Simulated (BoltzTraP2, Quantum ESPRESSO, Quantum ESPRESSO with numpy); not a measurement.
# ZnSe (Stilleite): Seebeck coefficient, 600 K against p-type doping, fitted and tested on a withheld row

System: ZnSe (Stilleite), 1 Zn and 1 Se in the cell, space group F-43m. Cell as run: a = 4.008, b = 4.008, c = 4.008 Å, angles 60.0, 60.0, 60.0°, 2 atoms. From the study “ZnSe (Stilleite): band edges, effective masses and transport”.

Method: DFT LDA, scalar-relativistic, plane waves, PseudoDojo norm-conserving pseudopotentials (Quantum ESPRESSO 7.5). Settings shared by all rows: cutoff 86 Ry. The valence top is 3-fold degenerate, so holes have several branches whose masses depend on direction. Spin–orbit coupling, left out here, would split a branch off, which lowers the hole density of states and the p-type Seebeck coefficient. Semilocal functionals usually give gaps that are too small, and light masses that are too light along with them. Spin–orbit coupling is left out, which can shift and split bands of the heavier elements.

Boltzmann transport in rigid bands with a constant relaxation time, without phonon drag. Mean of the diagonal.

The table, with one value held back:

```csv
p-type doping (cm⁻³),"Seebeck coefficient, 600 K (μV/K)"
1.000e17,?
1.000e18,669.2
3.000e18,574.6
1.000e19,471.1
3.000e19,377.0
1.000e20,275.3
3.000e20,186.9
1.000e21,105.8
```

Q: Fit the rows given and predict the Seebeck coefficient, 600 K at p-type doping = 1.000e17 cm⁻³.

**Law.** For a non-degenerate semiconductor the Seebeck coefficient moves by (k/e) ln 10 = 198 μV/K for each decade of carriers, a straight line in log10 n. Only rows with |S| over 200 μV/K (a picked bound, near the onset of degeneracy) and past any maximum of |S| are used. In symbols, S = c0 + c1 log10 n, with Seebeck coefficient, 600 K in μV/K.

**Fit.** Least squares on 5 rows: the means are 18.9908 for log10 n and 473.44 for the value; the sums about the means are Sxx = 2.50063 and Sxy = -492.809. So c1 = Sxy/Sxx = -197.073 and c0 = 473.44 − c1 × 18.9908 = 4216.02.

```csv
p-type doping (cm⁻³),log10 n,computed,fit,computed − fit
1.000e18,18,669.2,668.71,0.49
3.000e18,18.477,574.6,574.70,-0.10
1.000e19,19,471.1,471.63,-0.53
3.000e19,19.477,377.0,377.63,-0.63
1.000e20,20,275.3,274.56,0.74
```

The slope is -197 μV/K a decade, 99 % of the non-degenerate 198.

**Prediction.** At p-type doping = 1.000e17 cm⁻³, log10 n = 17, so the law predicts 865.78 μV/K. The computed value is 866.5 μV/K, 0.72 above the prediction (0.1 % of it). The row lies beyond the fitted rows, so this is an extrapolation. The miss is 1.3 times the rms residual of the fit, 0.54.

Wall times in the study that this comes from, which may hold more runs than are used here (Quantum ESPRESSO's pw.x, LDA, ZnSe, 2 atoms, cutoff 86 Ry), all on 8 MPI ranks of Arm Neoverse V1, shared host:

| run | k-mesh | dense mesh | wall time |
| --- | --- | --- | --- |
| SCF | 6×6×6 | – | 3.7 s |
| SCF | 8×8×8 | – | 8 s |
| states at fixed density | 20×20×20 | 20×20×20 | 30 s |
| bands at fixed density | – | – | 15 s |

Each time is that of one step. Some steps read the files of earlier runs, which need not all be listed here.

[Launcher and loader lines and one remark on files are left out of these logs.]

[Logs are printed without paths, hosts, clocks, repeated set-up lines and the standing remarks that a program may print on its own settings, such as how far it seeks lower states.]

[Hosts, paths, dates, database ids (printed as entryN), source tags and the programs' standing remarks are cut or masked in the printed files.]
